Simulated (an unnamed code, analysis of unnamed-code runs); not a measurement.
# Formation energy and levels of the vacancy V_Li in Li2ZnCl4 (Fd-3m)

Wanted: the transition levels of a vacancy in Li2ZnCl4 (Fd-3m), from a cell of 56 host atoms with 1 Li taken out.

Program: the unnamed code. Level of theory: place-levels on PBEsol runs: charge-transition levels and formation energies with image-charge correction and potential alignment at the atomic sites; PAW set soft_1. Results are calculated unless marked as measured.

## (1) The structure

The cell holds 55 atoms: 15 Li, 8 Zn and 32 Cl. Its edges and angles: a = 10.232 Å, b = 10.232 Å, c = 10.232 Å, α = 90.0°, β = 90.0°, γ = 90.0°. It derives from Li2ZnCl4 (space group Fd-3m). Nearest the centre at fractional (0.625, 0.625, 0.625): Cl25 at 2.52 Å, Cl50 at 2.52 Å, Cl47 at 2.52 Å, Cl55 at 2.52 Å, Cl39 at 2.52 Å, Cl43 at 2.52 Å, Li1 at 3.62 Å, Li14 at 3.62 Å.

The host's dielectric constants go in as inputs: 3.24 for the electrons alone, 8.04 with the ions, from a response run on this crystal (DFPT, PBEsol) at that run's own cell.

The cell's shortest repeat is 10.2 Å.

## (2) What was run first

A transition level is the Fermi level at which two charge states cost the same, so each charge needs its own total energy, at its own relaxed structure.

Each atom starts 0.05 Å or so off its site in a random direction: a symmetric start keeps its symmetry, and would miss off-centre moves and Jahn–Teller distortions. Forces are taken at the zone centre alone. The cell holds 1 electron more than the neutral one, with a uniform background that keeps it neutral on the whole.

The sampling was tested on the host first: at the k-points planned (1x1x1 Gamma-centred) its energy lies 0.006 eV an atom from the dense-mesh value, under the bound of 0.02 eV set for this test; that bounds the host's error, not the defect's.

One of the inputs; charge, spin and start change from state to state.

File qm1.relax_smeared/input.yaml:

```yaml
crystal:
  lattice:
    - [10.23227833, 0.0, 0.0]
    - [0.0, 10.23227833, 0.0]
    - [0.0, 0.0, 10.23227833]
  atoms:
    - { symbol: Li, position: [0.375, 0.375, 0.625] }
    - { symbol: Li, position: [0.375, 0.875, 0.125] }
    - { symbol: Li, position: [0.875, 0.375, 0.125] }
[... 1 atom line left out ...]
    - { symbol: Li, position: [0.375, 0.125, 0.875] }
[... 1 atom line left out ...]
    - { symbol: Li, position: [0.875, 0.125, 0.375] }
[... 1 atom line left out ...]
    - { symbol: Li, position: [0.125, 0.125, 0.625] }
[... 5 atom lines left out ...]
    - { symbol: Li, position: [0.625, 0.375, 0.375] }
    - { symbol: Li, position: [0.625, 0.875, 0.875] }
[... 1 atom line left out ...]
    - { symbol: Zn, position: [0.0, 0.5, 0.5] }
    - { symbol: Zn, position: [0.5, 0.0, 0.5] }
    - { symbol: Zn, position: [0.5, 0.5, 0.0] }
[... 1 atom line left out ...]
    - { symbol: Zn, position: [0.25, 0.75, 0.75] }
    - { symbol: Zn, position: [0.75, 0.25, 0.75] }
    - { symbol: Zn, position: [0.75, 0.75, 0.25] }
[... 1 atom line left out ...]
    - { symbol: Cl, position: [0.37837204, 0.62162796, 0.62162796] }
[... 5 atom lines left out ...]
    - { symbol: Cl, position: [0.87162796, 0.87162796, 0.87162796] }
    - { symbol: Cl, position: [0.37837204, 0.37837204, 0.37837204] }
[... 6 atom lines left out ...]
    - { symbol: Cl, position: [0.87162796, 0.62837204, 0.62837204] }
[... 3 atom lines left out ...]
    - { symbol: Cl, position: [0.62837204, 0.87162796, 0.62837204] }
[... 3 atom lines left out ...]
    - { symbol: Cl, position: [0.62837204, 0.62837204, 0.87162796] }
[... 2 atom lines left out ...]
    - { symbol: Cl, position: [0.62162796, 0.37837204, 0.62162796] }
[... 4 atom lines left out ...]
    - { symbol: Cl, position: [0.62162796, 0.62162796, 0.37837204] }
  supercell: [1, 1, 1]
  defects: [{ vacancy: 11 }]
total_charge: -1
basis:
  ecutwfc: 420
  xc_grid: 2
hamiltonian:
  xc: pbesol
  pseudopotentials: { kind: paw, paw: { folder: soft_1 }, xc_functional: pbe }
kpoints:
  mp_grid: { grid: [1, 1, 1] }
scf:
  occupations: { method: fermi_dirac, width: 0.01 }
  max_iter: 80
output:
  forces: true
  charged_corrections: { epsilon: 3.24, static_epsilon: 8.04 }
relax:
  f_tol: 0.01
  max_steps: 80
  random_displacement: { amplitude: 0.05, seed: 4502 }
checkpoint:
  write: "../qm1.relax_smeared.run"
  compress: false
  write_wavefunctions: true
  write_every: 100000
```

On the command line:

```console
> dft run input.yaml --threads 4 --pin off --max-ram 7536MiB --backend cpu --events-out ev --progress --plain --runs-dir out
```

The run of this state that the levels use, under PBEsol:

File qm1.point/input.yaml:

```yaml
crystal:
  checkpoint: "../qm1.relax_smeared.run"
  host: checkpoint
total_charge: -1
basis:
  ecutwfc: 420
  xc_grid: 2
hamiltonian:
  xc: pbesol
  pseudopotentials: { kind: paw, paw: { folder: soft_1 }, xc_functional: pbe }
kpoints:
  mp_grid: { grid: [1, 1, 1] }
scf:
  occupations: { method: fermi_dirac, width: 0.01 }
  max_iter: 80
output:
  forces: true
  eigenvalues: true
  charged_corrections:
    epsilon: 3.24
    static_epsilon: 8.04
    defect_position: [0.625, 0.625, 0.625]
  eigenstates: { localisation: true }
  populations: true
  band_densities: [{ bands: [v1, v1] }, { bands: [c1, c1] }]
  write_density: true
  write_potential: true
  volumetric_format: npy
checkpoint:
  read: "../qm1.relax_smeared.run"
  write: "../qm1.point.run"
  compress: false
  write_wavefunctions: false
  write_every: 100000
```

Relaxations under PBEsol at the zone centre alone; times on 4 threads of Arm Neoverse V2, shared host:

| charge | moment (μB) | occupations | outcome | steps | largest displacement against the far atoms (Å) | time |
| --- | --- | --- | --- | --- | --- | --- |
| −1 | 0 | fermi-dirac | converged | 5 | 0.13 | 24 s |
| 0 | 1 | fermi-dirac | converged | 5 | 0.12 | 69 s |

Single points under PBEsol at the zone centre alone; times on 4 threads of Arm Neoverse V2, shared host:

| charge | moment (μB) | occupations | outcome | time |
| --- | --- | --- | --- | --- |
| −1 | 0 | fermi-dirac | converged | 4.7 s |
| 0 | 1 | fermi-dirac | converged | 15 s |

Distances (Å) from the ideal centre to the nearest atoms after relaxation with PBEsol:

| charge | moment (μB) | 1. | 2. | 3. | 4. | 5. | 6. |
| --- | --- | --- | --- | --- | --- | --- | --- |
| −1 | 0 | Cl 2.55 | Cl 2.55 | Cl 2.55 | Cl 2.56 | Cl 2.56 | Cl 2.56 |
| 0 | 1 | Cl 2.53 | Cl 2.53 | Cl 2.53 | Cl 2.54 | Cl 2.54 | Cl 2.54 |

## (3) place-levels, PBEsol

A charged cell interacts with its images and the background, and its potential has another zero than the host's. place-levels removes the first by a point-charge model, screened by the static dielectric constant since the ions have relaxed around the charge, and the second by comparing potentials at atoms far from the defect.

The host is a run of the defect-free crystal in the same cutoffs, grids and k-points, so that basis and sampling errors cancel in part in the differences. Its band edges come from a run of the primitive cell that searches the zone for them. Chemical potentials are energies per atom of Li (bcc), run with the same functional and cutoff.

File levels.point.yaml:

```yaml
host:
  run: host.point.run
  levels_from: { run: edges.point.run }
states: [qm1.point.run, q0_M1.point.run]
geometry_from:
  qm1.point.run: qm1.relax_smeared.run
  q0_M1.point.run: q0_M1.relax_smeared.run
  host.point.run: host.relax.run
chemical_potentials:
  Li:
    energy: -202.997011
    dataset: <sha256 of the dataset>
epsilon: 3.24
static_epsilon: 8.04
vertical:
  - { from: qm1.point.run, to: qm1.point_neutral.run }
```

On the command line:

```console
> dft place-levels levels.point.yaml -- --threads 4 --pin off --max-ram 7536MiB
```

Numbers of over 12 decimals in the logs are rounded to 6 here.

The program printed:

```text
[... repeated set-up lines and file paths are left out, and long positions are rounded to six places ...]
(0/-1) 0.374 eV above the valence edge, 3.819 eV under the conduction edge
formation energy of charge 0: +4.790 eV with the Fermi level at the valence edge
formation energy of charge -1: +5.164 eV with the Fermi level at the valence edge
vertical -1 to 0: no energy, since no alignment is typed
  the change from vertical[0].from (qm1.point.run) to vertical[0].to (qm1.point_neutral.run): by its potential at epsilon 3.24 it stands at 0.625 0.625 0.626, with an rms radius of about 5.1 Å (3.0 3.0 3.0 Å across the planes of the cell's vectors); [...]
  edges by pbesol of host.levels_from (edges.point.run), its mesh sampled to repeats of 36.18 Å (the valence edge -0.009 eV and the conduction edge -0.003 eV from those of the host's own run), gap 4.193 eV; the host is sampled to repeats of 10.23 Å
  the defect's cells are sampled to repeats of 10.23 Å, like sampling
  charge 0: +0.000 eV for its dipole among its images, +0.000 omitted
  states[1] (q0_M1.point.run): levels filled in part (TS 0.004 eV): its energy is of no whole electron's
  charge -1: -63316.0546 eV with its correction of +0.333 eV, at epsilon 8.04, aligned at sites: -0.0848 eV, mean over 29 atomic sites at or beyond 5.12 Å from the defect at [0.6250, 0.6250, 0.6250], with +0.000000 for the charge's moments and without [...]
  of states[1] (q0_M1.point.run): its only k-point is the zone centre, where a defect's energies can be off by tenths of an eV or more: see "From the zone centre to a mesh" in the quickstart; stability_check_not_made
  of states[0] (qm1.point.run): it parts from the run at its places by a charge that spreads by about 3 Å along one vector (1.8 Å or more is wide), by its potential at epsilon 3.24, taken for that of held ions (one typed too small widens it), where the cell [...]
  of vertical[0].from (qm1.point.run): its only k-point is the zone centre, where a defect's energies can be off by tenths of an eV or more: see "From the zone centre to a mesh" in the quickstart; [...]
  vertical[0].to (qm1.point_neutral.run): levels filled in part (TS 0.008 eV): its energy is of no whole electron's
  of vertical[0].to (qm1.point_neutral.run): its only k-point is the zone centre, where a defect's energies can be off by tenths of an eV or more: see "From the zone centre to a mesh" in the quickstart
```

The job ended after 0.19 s (4 threads of Arm Neoverse V2, shared host).

Levels between the charges placed, in eV above the valence top:

```
        gap (eV)  (0/−1)
PBEsol      4.19    0.37
```

Corrections by state:

| charge | moment (μB) | image terms and alignment (eV) | band filling (eV) | ε used | over the lowest of its charge, as the program ranks them, band filling apart (eV) |
| --- | --- | --- | --- | --- | --- |
| 0 | 1.0 | 0.000 | - | - | 0.000 |
| −1 | 0.0 | 0.333 | - | 8.04 | 0.000 |

The charged structures listed were also run neutral, and place-levels reads from each pair, by the potential or the spins, how wide the charge is by which they differ; that can be the carrier of either run.

```csv
charge,rms radius (Å),spread where it is widest against the cell (Å),wide from (Å),reading
−1,5.1,2.95,1.77,wide
```

The neutral runs of these pairs need not share the spin of the lowest neutral state, and very wide values only mean spread over the cell.

From the program's caveats on the states, each cut to its opening words:

- charge 0 (1 μB), −1: its only k-point is the zone centre, where a defect's energies can be off by tenths of an eV or more
- charge 0 (1 μB): flagged: stability check not made
- charge −1: it parts from the run at its places by a charge that spreads by about 3 Å along one vector (1.8 Å or more is wide), by its potential at epsilon 3.24, taken for [...]

Chemical potentials of the elements' reference phases, run alike. Formation energies (elemental references), with the Fermi level at the valence top and at the conduction bottom (gap 4.19 eV):

| charge | at valence top (eV) | at conduction bottom (eV) | correction included (eV) |
| --- | --- | --- | --- |
| 0 | 4.79 | 4.79 | 0.00 |
| −1 | 5.16 | 0.97 | 0.33 |

```json
{"Fermi level (eV)": "0.00", "lowest formation energy (eV)": "4.79"}
{"Fermi level (eV)": "0.38", "lowest formation energy (eV)": "4.78"}
{"Fermi level (eV)": "0.76", "lowest formation energy (eV)": "4.40"}
{"Fermi level (eV)": "1.14", "lowest formation energy (eV)": "4.02"}
{"Fermi level (eV)": "1.52", "lowest formation energy (eV)": "3.64"}
{"Fermi level (eV)": "1.90", "lowest formation energy (eV)": "3.26"}
{"Fermi level (eV)": "2.29", "lowest formation energy (eV)": "2.88"}
{"Fermi level (eV)": "2.67", "lowest formation energy (eV)": "2.49"}
{"Fermi level (eV)": "3.05", "lowest formation energy (eV)": "2.11"}
{"Fermi level (eV)": "3.43", "lowest formation energy (eV)": "1.73"}
{"Fermi level (eV)": "3.81", "lowest formation energy (eV)": "1.35"}
{"Fermi level (eV)": "4.19", "lowest formation energy (eV)": "0.97"}
```

## (4) Another choice

The levels are placed again with one choice changed, to see how much they rest on it.

levels.try0.yaml is levels.point.yaml with these lines changed:

```diff
-epsilon: 3.24
-static_epsilon: 8.04
+epsilon: 1.0001
+static_epsilon: 1.0001
```

On the command line:

```console
> dft place-levels levels.try0.yaml -- --threads 4 --pin off --max-ram 7536MiB
```

The program printed:

```text
(0/-1) 1.498 eV above the valence edge, 2.695 eV under the conduction edge
formation energy of charge 0: +4.790 eV with the Fermi level at the valence edge
formation energy of charge -1: +6.288 eV with the Fermi level at the valence edge
vertical -1 to 0: no energy, since no alignment is typed
[...]
[... the lines on each state left out ...]
```

Run time: 0.19 s. Hardware: 4 threads of Arm Neoverse V2, shared host.

The change: no screening of the image charge.

Levels in eV above the valence top; the changed ones are not the defect's:

```
           gap (eV)  (0/−1)
  changed      4.19    1.50
as set up      4.19    0.37
```

The largest shift is 1.12 eV.

## (5) What came out

```
gap of the host                                                             : 4.19 eV (PBEsol)
level (0/minus 1)                                                           : 0.37 eV above the valence top
lowest of the charges placed, just above the valence top (0.02 eV)          : 0
lowest of the charges placed, just below the conduction bottom (0.02 eV)    : −1
lowest formation energy at mid-gap of the charges run, elemental references : 3.07 eV
```

What this shows: Of the charges placed (−1 and 0), the lowest changes at 0.37 eV (0/−1) above the valence top, in a gap of 4.19 eV. Charges above 0 and below −1 were not placed, so these runs say nothing of levels that involve them. States placed: 0 at 1 μB; −1 at 0 μB. Other spin states or structures, where not listed, weren't placed. What this leaves open: sampling at the zone centre alone can move energies of charged and open-shell states by tenths of an eV or more in cells of this size; PBEsol makes the gap too small and tends to spread out bound carriers; where a gas molecule sets a chemical potential or the host's formation energy, its binding is uncorrected.

[Logs are printed without paths, hosts, clocks, repeated set-up lines and the standing remarks that a program may print on its own settings, such as how far it seeks lower states.]

[Hosts, paths, dates, database ids (printed as entryN), source tags and the programs' standing remarks are cut or masked in the printed files.]

[Where a table of states has a column of steps, it counts the stored structures, which are thinned; the runs took as many ionic steps or more.]

[A defect's name tells the site on which it was built; relaxed atoms can leave that site.]

[For some hosts the program warned that the k-mesh of the response run may be too coarse for force constants and the static dielectric constant; such warnings are not shown here.]
